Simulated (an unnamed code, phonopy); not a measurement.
# Quasi-harmonic thermodynamics of NaF (Villiaumite, Fm-3m)

Wanted: α(T), C_P(T) and B(T) of NaF (Villiaumite) in the quasi-harmonic approximation.

Experimental results on record:
- volume expansion coefficient 95.1 1e-6/K and heat capacity C_P per formula unit 46.9 J/mol/K near room temperature (given in “High-Throughput Prediction of Finite-Temperature Properties using the Quasi-Harmonic Approximation”, 2016, arXiv:1603.06924)
- volume expansion coefficient 102.6 1e-6/K near room temperature (given in “Descriptors for thermal expansion in solids”, 2017, arXiv:1701.03966)

Calculated with the unnamed code; DFT PBEsol, scalar-relativistic, plane waves, PAW.

Report form: the programs' logs are mostly left out.

## Step 1: The structure

It takes space group Fm-3m (No. 225, cubic). Conventional cell: a = 4.640 Å, b = 4.640 Å, c = 4.640 Å, α = 90.00°, β = 90.00°, γ = 90.00°. Nearest to Na lie 6 F at 2.32 Å. Nearest to F lie 6 Na at 2.32 Å. Farther neighbours and most contacts between anions are not listed.

## Step 2: Probe on a coarse mesh

A cheap single point shows whether the cell is a metal or an insulator and how far it is from rest; that sets the k-mesh and the occupations of what follows.

input.yaml

```yaml
crystal:
  lattice:
    - [0.0, 2.32, 2.32]
    - [2.32, 0.0, 2.32]
    - [2.32, 2.32, 0.0]
  atoms:
    - { symbol: Na, position: [0.0, 0.0, 0.0] }
    - { symbol: F, position: [0.5, 0.5, 0.5] }
kpoints:
  mp_grid: { grid: [6, 6, 6] }
hamiltonian:
  xc: pbesol
scf:
  occupations: { method: gaussian, width: 0.1 }
output:
  forces: true
  stress: true
  eigenvalues: true
```

Command:

```sh
dft run input.yaml --threads 4 --pin off --max-ram 16384MiB --backend cpu --events-out ev --progress --plain --runs-dir out
```

Wall time 0.14 s (4 threads of AMD EPYC 9R45 (Zen 5), shared host); peak memory 0.29 GiB.

A gap read on the k-mesh alone can miss the band edges.

This step gave:

* pressure: -0.3382 GPa
* gap on the k-mesh: 6.162 eV
* volume per atom: 12.49 Å³

The start is under -0.34 GPa at this level and looks like an insulator or semiconductor on this mesh.

## Step 3: Relaxation

The vibrations must be taken about the equilibrium of this functional, not about the starting cell, so the structure is relaxed.

input.yaml, the sections that differ from step 2:

```yaml
kpoints:
  mp_grid: { grid: [8, 8, 8] }
scf:
  occupations: { method: gaussian, width: 0.02 }
output:
  forces: true
  stress: true
  eigenvalues: true
  write_density: true
  write_potential: true
  elf: true
  volumetric_format: npy
relax:
  adjacent_minimum: "off"
  f_tol: 0.005
  max_steps: 80
  cell: { stress_tol: 0.05 }
# crystal, hamiltonian: as in step 2
```

It took 0.5 s on 4 threads; peak memory 0.34 GiB; 1.3 s of CPU time.

Relaxation path:

| step | energy less that of the first step (eV) | largest force component (eV/Å) | pressure (GPa) | volume (Å³) |
| --- | --- | --- | --- | --- |
| 1 | 0.0000 | 0.0000 | -0.34 | 24.97 |
| 2 | -0.0003 | 0.0000 | -0.21 | 24.91 |
| 3 | -0.0007 | 0.0000 | 0.00 | 24.82 |
| 4* | -0.0004 | 0.0000 | -0.04 | 24.82 |

Relaxation steps marked * repeat the geometry before them on a plane-wave basis chosen anew for their cell, so energy and pressure can jump there.

The run keeps the 48 symmetry operations that it works with, so distortions that break them were not tested.

| conventional cell, symmetrised | before | after | change |
| --- | --- | --- | --- |
| a (Å) | 4.640 | 4.630 | -0.2 % |
| b (Å) | 4.640 | 4.630 | -0.2 % |
| c (Å) | 4.640 | 4.630 | -0.2 % |
| volume (Å³/atom) | 12.49 | 12.41 | -0.6 % |

The relaxed structure:

```xyz
2
Lattice="0.0000 2.3151 2.3151 2.3151 0.0000 2.3151 2.3151 2.3151 0.0000" Properties=species:S:1:pos:R:3 pbc="T T T"
Na    0.0000    0.0000    0.0000
F     2.3151    2.3151    2.3151
```

Numbers from this step:

```
pressure          : -0.03604 GPa
gap on the k-mesh : 6.195 eV
volume per atom   : 12.41 Å³
```

ELF in the ac plane of the conventional cell at fractional y = 0.000, with atoms of Na and F within 0.2 Å of it. It is the smooth field of the valence electrons, not physical close to the nuclei.

Values, 14 rows by 14 columns, each cell a mean:
```
0.42 0.58 0.31 0.07 0.53 0.79 0.72 0.66 0.79 0.72 0.24 0.10 0.52 0.49
0.55 0.45 0.11 0.05 0.41 0.71 0.79 0.80 0.77 0.60 0.17 0.04 0.30 0.52
0.11 0.06 0.02 0.03 0.18 0.41 0.53 0.55 0.47 0.29 0.06 0.01 0.04 0.10
0.26 0.22 0.13 0.04 0.03 0.05 0.07 0.07 0.06 0.03 0.02 0.06 0.17 0.24
0.74 0.67 0.47 0.13 0.02 0.11 0.31 0.35 0.23 0.05 0.03 0.29 0.60 0.72
0.76 0.79 0.67 0.22 0.06 0.45 0.58 0.54 0.56 0.23 0.06 0.47 0.77 0.79
0.55 0.76 0.74 0.26 0.11 0.55 0.42 0.28 0.54 0.35 0.07 0.55 0.80 0.66
0.66 0.79 0.72 0.24 0.10 0.52 0.49 0.42 0.58 0.31 0.07 0.53 0.79 0.72
0.80 0.77 0.60 0.17 0.04 0.30 0.52 0.55 0.45 0.11 0.05 0.41 0.71 0.79
0.55 0.47 0.29 0.06 0.01 0.04 0.10 0.11 0.06 0.02 0.03 0.18 0.41 0.53
0.07 0.06 0.03 0.02 0.06 0.17 0.24 0.26 0.22 0.13 0.04 0.03 0.05 0.07
0.35 0.23 0.05 0.03 0.29 0.60 0.72 0.74 0.67 0.47 0.13 0.02 0.11 0.31
0.54 0.56 0.23 0.06 0.47 0.77 0.79 0.76 0.79 0.67 0.22 0.06 0.45 0.58
0.28 0.54 0.35 0.07 0.55 0.80 0.66 0.55 0.76 0.74 0.26 0.11 0.55 0.42
```
Columns run along a (4.6 Å), rows up along c (4.6 Å), edges of the conventional cell, whose origin can differ from the input's. Atoms in or near the plane, at fractional coordinates: Na at (0.00, 0.00), Na at (0.50, 0.50), F at (0.50, 0.00), F at (0.00, 0.50).

Electrostatic potential energy in the ac plane of the conventional cell at fractional y = 0.000, with atoms of Na and F within 0.2 Å of it. With pseudopotentials it is smooth inside the atoms' cores, unlike the true potential.

Ten even steps from '0' (-61 eV) to '9' (8 eV), each cell a mean:
```
03899733499961
57999976899986
99999999999999
99999999999999
89999988899999
46999732589984
34899500289963
34999610389973
68999865799997
99999999999999
99999999999999
88999998999998
25899844699973
02899633489950
```
Columns run along a (4.6 Å; values clipped at the 3rd and 97th percentile), rows up along c (4.6 Å), edges of the conventional cell, whose origin can differ from the input's. Atoms in or near the plane, at fractional coordinates: Na at (0.00, 0.00), Na at (0.50, 0.50), F at (0.50, 0.00), F at (0.00, 0.50).

Valence density in the ac plane of the conventional cell at fractional y = 0.000, with atoms of Na and F within 0.2 Å of it. It is the smooth field of the valence electrons, not physical close to the nuclei.

Ten even steps from '_' (0 e/Å³) to '@' (18 e/Å³), each cell a mean:
```
##--______..--++::______..++
..__________....__________..
____________________________
____________________________
____________________________
::..________--==..________::
**::______..##@@==______..++
++::______..++##--______..--
..__________....__________..
____________________________
____________________________
____________________________
==..________::::..________--
@@==______..++**::______..##
```
Columns run along a (4.6 Å), rows up along c (4.6 Å), edges of the conventional cell, whose origin can differ from the input's. Atoms in or near the plane, at fractional coordinates: Na at (0.00, 0.00), Na at (0.50, 0.50), F at (0.50, 0.00), F at (0.00, 0.50).

## Step 4: Relaxing to small residual forces and stress

The thresholds are tightened for a last relaxation ahead of the phonons, and where mesh or smearing change with them the cell follows.

input.yaml

```yaml
crystal:
  lattice:
    - [0.0, 2.315100898, 2.315100898]
    - [2.315100898, 0.0, 2.315100898]
    - [2.315100898, 2.315100898, 0.0]
  atoms:
    - { symbol: Na, position: [0.0, 0.0, 0.0] }
    - { symbol: F, position: [0.5, 0.5, 0.5] }
kpoints:
  mp_grid: { grid: [8, 8, 8] }
hamiltonian:
  xc: pbesol
scf:
  occupations: { method: fixed }
output:
  forces: true
  stress: true
  eigenvalues: true
relax:
  adjacent_minimum: "off"
  f_tol: 0.001
  max_steps: 60
  cell: { stress_tol: 0.01 }
```

Run time: 0.51 s. Hardware: 4 threads; peak memory 0.33 GiB.

Little changed from the start: no atom moved by 0.005 Å and no cell edge by 0.1 %.

Numbers from this step:

```
pressure          : -0.003593 GPa
gap on the k-mesh : 6.198 eV
volume per atom   : 12.40 Å³
```

The residual pressure is -0.0036 GPa, small enough for phonons.

## Step 5: The quasi-harmonic study, cutoff 487.2 eV, k-mesh 8×8×8

Thermal expansion follows from how the free energy of the vibrations (and of the electrons in a metal) changes with strain, so the program makes strained cells, their phonons and a fit in one run.

input.yaml, the sections that differ from step 4:

```yaml
crystal:
  lattice:
    - [0.0, 2.3145907804, 2.3145907804]
    - [2.3145907804, 0.0, 2.3145907804]
    - [2.3145907804, 2.3145907804, 0.0]
  atoms:
    - { symbol: Na, position: [0.0, 0.0, 0.0] }
    - { symbol: F, position: [0.5, 0.5, 0.5] }
output:
  eigenvalues: true
phonons:
  method: dfpt
  qmesh: [2, 2, 2]
  temperatures: { t_max: 800.0, t_step: 50 }
  thermal_expansion: {}
# kpoints, hamiltonian, scf: as in step 4
# relax: removed
```

The job ended after 25 s (4 threads; peak memory 0.58 GiB; 78 s of CPU time).

Numbers from this step:

- pressure: -0.002410 GPa
- gap on the k-mesh: 6.197 eV
- volume expansion coefficient at 298 K: 120.6 1e-6/K
- C_P at 298 K: 24.24 J/mol-atom/K
- entropy at 298 K: 27.47 J/mol-atom/K
- isothermal bulk modulus at 298 K: 40.10 GPa
- Grüneisen parameter at 298 K: 1.639
- volume at 298 K: 12.88 Å³/atom
- principal linear expansion coefficients at 298 K: 40.19, 40.19, 40.19 1e-6/K

Strained cells of the study; zero-point energy where phonons were solved; the pressures are stresses at a fixed cutoff and can carry an offset from the finite basis. Expansion cells, by row:

| cell | \|a\| (Å) | \|b\| (Å) | \|c\| (Å) | V (Å³/atom) | E - E_lowest (meV/atom) | pressure, compression positive (GPa) | gap (eV) | zero-point energy (meV/atom) |
| --- | --- | --- | --- | --- | --- | --- | --- | --- |
| 1 | 3.273 | 3.273 | 3.273 | 12.4 | 0 | -0.012 | 6.197 | - |
| 2 | 3.3 | 3.3 | 3.3 | 12.7 | 1.056 | -1.109 | 6.074 | - |
| 3 | 3.247 | 3.247 | 3.247 | 12.11 | 1.088 | 1.212 | 6.324 | - |
| 4 | 3.274 | 3.274 | 3.274 | 12.4 | 0 | -0.021 | 6.196 | 40.5 |
| 5 | 3.29 | 3.29 | 3.29 | 12.59 | 0.429 | -0.721 | 6.119 | 39.53 |
| 6 | 3.304 | 3.304 | 3.304 | 12.76 | 1.478 | -1.299 | 6.052 | 38.69 |
| 7 | 3.336 | 3.336 | 3.336 | 13.12 | 5.724 | -2.418 | 5.913 | 36.92 |
| 8 | 3.367 | 3.367 | 3.367 | 13.5 | 12.53 | -3.39 | 5.779 | 35.18 |
| 9 | 3.399 | 3.399 | 3.399 | 13.88 | 21.72 | -4.232 | 5.649 | 33.47 |
| 10 | 3.431 | 3.431 | 3.431 | 14.28 | 33.1 | -4.957 | 5.524 | 31.77 |
| 11 | 3.241 | 3.241 | 3.241 | 12.04 | 1.696 | 1.532 | 6.355 | - |
| 12 | 3.257 | 3.257 | 3.257 | 12.22 | 0.412 | 0.729 | 6.275 | - |
| 13 | 3.458 | 3.458 | 3.458 | 14.62 | 44.36 | -5.488 | 5.422 | - |

Quasi-harmonic; a, b, c are the run's own cell vectors. Expansion, by row:

| T (K) | a (Å) | b (Å) | c (Å) | alpha (deg) | beta (deg) | gamma (deg) | cell volume (Å³/cell) | alpha_a (1e-6/K) | alpha_b (1e-6/K) | alpha_c (1e-6/K) | alpha_V (1e-6/K) | C_P (J/mol-atom/K) | C_V (J/mol-atom/K) | S (J/mol-atom/K) | B_T (GPa) | B_S (GPa) | Grueneisen | extrapolation | fit error (1e-6/K) |
| --- | --- | --- | --- | --- | --- | --- | --- | --- | --- | --- | --- | --- | --- | --- | --- | --- | --- | --- | --- |
| 0 | 3.292 | 3.292 | 3.292 | 60 | 60 | 60 | 25.23 | 0 | 0 | 0 | 0 | 0 | 0 | 0 | 46.13 | 46.13 | - | 0 | 0 |
| 50 | 3.293 | 3.293 | 3.293 | 60 | 60 | 60 | 25.24 | 4.27 | 4.27 | 4.27 | 12.8 | 3.379 | 3.376 | 1.088 | 46.04 | 46.08 | 1.327 | 0 | 0.01 |
| 100 | 3.294 | 3.294 | 3.294 | 60 | 60 | 60 | 25.28 | 18.57 | 18.57 | 18.57 | 55.72 | 12.6 | 12.49 | 6.363 | 45.32 | 45.71 | 1.539 | 0 | 0.02 |
| 150 | 3.298 | 3.298 | 3.298 | 60 | 60 | 60 | 25.37 | 27.97 | 27.97 | 27.97 | 83.92 | 18.22 | 17.87 | 12.66 | 44.18 | 45.06 | 1.585 | 0 | 0.03 |
| 200 | 3.303 | 3.303 | 3.303 | 60 | 60 | 60 | 25.49 | 33.5 | 33.5 | 33.5 | 100.5 | 21.25 | 20.59 | 18.36 | 42.88 | 44.26 | 1.607 | 0 | 0.03 |
| 250 | 3.309 | 3.309 | 3.309 | 60 | 60 | 60 | 25.63 | 37.27 | 37.27 | 37.27 | 111.8 | 23.05 | 22.05 | 23.3 | 41.5 | 43.38 | 1.623 | 0 | 0.04 |
| 298.1 | 3.315 | 3.315 | 3.315 | 60 | 60 | 60 | 25.77 | 40.19 | 40.19 | 40.19 | 120.6 | 24.24 | 22.89 | 27.47 | 40.1 | 42.47 | 1.639 | 0 | 0.06 |
| 300 | 3.316 | 3.316 | 3.316 | 60 | 60 | 60 | 25.78 | 40.3 | 40.3 | 40.3 | 120.9 | 24.28 | 22.92 | 27.62 | 40.05 | 42.43 | 1.64 | 0 | 0.06 |
| 350 | 3.323 | 3.323 | 3.323 | 60 | 60 | 60 | 25.94 | 43.05 | 43.05 | 43.05 | 129.2 | 25.21 | 23.46 | 31.44 | 38.53 | 41.42 | 1.657 | 0 | 0.09 |
| 400 | 3.33 | 3.33 | 3.33 | 60 | 60 | 60 | 26.11 | 45.79 | 45.79 | 45.79 | 137.4 | 26.01 | 23.82 | 34.86 | 36.94 | 40.34 | 1.675 | 0 | 0.12 |
| 450 | 3.338 | 3.338 | 3.338 | 60 | 60 | 60 | 26.3 | 48.72 | 48.72 | 48.72 | 146.2 | 26.75 | 24.07 | 37.97 | 35.26 | 39.19 | 1.696 | 0 | 0.13 |
| 500 | 3.346 | 3.346 | 3.346 | 60 | 60 | 60 | 26.5 | 52 | 52 | 52 | 156 | 27.5 | 24.25 | 40.82 | 33.48 | 37.96 | 1.718 | 0 | 0.13 |
| 550 | 3.355 | 3.355 | 3.355 | 60 | 60 | 60 | 26.71 | 55.82 | 55.82 | 55.82 | 167.5 | 28.3 | 24.38 | 43.48 | 31.56 | 36.63 | 1.744 | 0 | 0.13 |
| 600 | 3.365 | 3.365 | 3.365 | 60 | 60 | 60 | 26.94 | 60.47 | 60.47 | 60.47 | 181.4 | 29.21 | 24.48 | 45.98 | 29.49 | 35.19 | 1.773 | 0 | 0.24 |
| 650 | 3.376 | 3.376 | 3.376 | 60 | 60 | 60 | 27.2 | 66.36 | 66.36 | 66.36 | 199.1 | 30.31 | 24.56 | 48.36 | 27.23 | 33.59 | 1.808 | 0 | 0.44 |
| 700 | 3.388 | 3.388 | 3.388 | 60 | 60 | 60 | 27.49 | 74.22 | 74.22 | 74.22 | 222.7 | 31.72 | 24.62 | 50.65 | 24.7 | 31.82 | 1.849 | 0 | 0.62 |
| 750 | 3.401 | 3.401 | 3.401 | 60 | 60 | 60 | 27.82 | 85.51 | 85.51 | 85.51 | 256.5 | 33.7 | 24.68 | 52.91 | 21.82 | 29.79 | 1.9 | 0 | 0.28 |
| 800 | 3.417 | 3.417 | 3.417 | 60 | 60 | 60 | 28.21 | 103.7 | 103.7 | 103.7 | 311 | 36.81 | 24.72 | 55.17 | 18.4 | 27.41 | 1.967 | 0 | 3.61 |

Table of expansion coefficient by temperature; values in 1e-6/K:

| temperature (K) | volume | principal 1 |
| --- | --- | --- |
| 0 | 0 | 0 |
| 50 | 12.8 | 4.27 |
| 100 | 55.7 | 18.6 |
| 150 | 83.9 | 28.0 |
| 200 | 100 | 33.5 |
| 250 | 112 | 37.3 |
| 298 | 121 | 40.2 |
| 300 | 121 | 40.3 |
| 350 | 129 | 43.0 |
| 400 | 137 | 45.8 |
| 450 | 146 | 48.7 |
| 500 | 156 | 52 |
| 550 | 167 | 55.8 |
| 600 | 181 | 60.5 |
| 650 | 199 | 66.4 |
| 700 | 223 | 74.2 |
| 750 | 257 | 85.5 |
| 800 | 311 | 104 |

At 298 K the volume expansion is 121 × 10⁻⁶/K and B_T is 40.1 GPa. The log warns that this q-mesh is too narrow, so the figure can be far off. The program raised the cutoff to 487.2 eV by itself: with no cutoff typed, the study takes about 1.16 times the default for its relaxations and scales it with the volume for the phonons.

## Step 6: Quasi-harmonic fit by phonopy

This step: DFT PBEsol, scalar-relativistic, plane waves, PAW (phonopy 4.10.0).

Numbers from this step:

```
volume expansion coefficient at 300 K : 120.5 1e-6/K
isothermal bulk modulus at 300 K      : 40.06 GPa
C_P at 300 K                          : 24.33 J/mol-atom/K
Grüneisen parameter at 300 K          : 1.635
```

Table of energy (each curve on its own zero) by volume; values in meV/atom:

| volume (Å³/atom) | static | F at 0 K | F at 300 K | F at 800 K |
| --- | --- | --- | --- | --- |
| 12.402 | 0 | 3.92 | 8.82 | 22.0 |
| 12.589 | 0.43 | 3.38 | 7.25 | 17.5 |
| 12.757 | 1.48 | 3.59 | 6.52 | 14.2 |
| 13.121 | 5.72 | 6.06 | 6.85 | 8.67 |
| 13.496 | 12.5 | 11.1 | 9.6 | 5.28 |
| 13.882 | 21.7 | 18.6 | 14.5 | 3.7 |
| 14.279 | 33.1 | 28.3 | 21.4 | 3.6 |

Phonopy-qha, vinet fit of F(V) at each temperature. Qha vinet, by row:

| T (K) | fitted volume (Å³/atom) | alpha_V (1e-6/K) | B_T (GPa) | C_P (J/mol-atom/K) | Grueneisen |
| --- | --- | --- | --- | --- | --- |
| 100 | 12.64 | 52.91 | 45.32 | 12.09 | 1.462 |
| 150 | 12.69 | 81.88 | 44.22 | 18.11 | 1.548 |
| 200 | 12.74 | 99.38 | 42.93 | 21.27 | 1.591 |
| 250 | 12.81 | 111.1 | 41.54 | 23.11 | 1.615 |
| 300 | 12.89 | 120.5 | 40.06 | 24.33 | 1.635 |
| 350 | 12.97 | 129.1 | 38.49 | 25.26 | 1.654 |
| 400 | 13.05 | 137.7 | 36.83 | 26.06 | 1.674 |
| 450 | 13.15 | 147 | 35.08 | 26.8 | 1.696 |
| 500 | 13.25 | 157.4 | 33.24 | 27.56 | 1.722 |
| 550 | 13.36 | 169.5 | 31.29 | 28.37 | 1.75 |
| 600 | 13.47 | 184 | 29.24 | 29.3 | 1.783 |
| 650 | 13.6 | 201.7 | 27.07 | 30.41 | 1.821 |
| 700 | 13.75 | 223.8 | 24.78 | 31.79 | 1.865 |
| 750 | 13.91 | 252.5 | 22.36 | 33.56 | 1.917 |

The volume expansion coefficient by temperature; values in 1e-6/K:

| temperature (K) | phonopy-qha, Vinet | unnamed code's own study |
| --- | --- | --- |
| 100 | 52.9 | 55.7 |
| 150 | 81.9 | 83.9 |
| 200 | 99.4 | 100 |
| 250 | 111 | 112 |
| 300 | 120 | 121 |
| 350 | 129 | 129 |
| 400 | 138 | 137 |
| 450 | 147 | 146 |
| 500 | 157 | 156 |
| 550 | 170 | 167 |
| 600 | 184 | 181 |
| 650 | 202 | 199 |
| 700 | 224 | 223 |
| 750 | 252 | 257 |

The fit gives a volume expansion of 120 × 10⁻⁶/K at 300 K, against 121 at 298 K from the study itself, whose static fit uses more cells.

[end of part 1 of 2]

[Logs are printed without paths, hosts, clocks, repeated set-up lines and the standing remarks that a program may print on its own settings, such as how far it seeks lower states.]

[Hosts, paths, dates, database ids (printed as entryN), source tags and the programs' standing remarks are cut or masked in the printed files.]

[A step with changed settings may run another functional than the one named; its input shows which.]

[Pressures of single members of a volume series are the stress at the run's cutoff; with an incomplete basis they can lie off −dE/dV of the same runs, and they are not shown converged.]
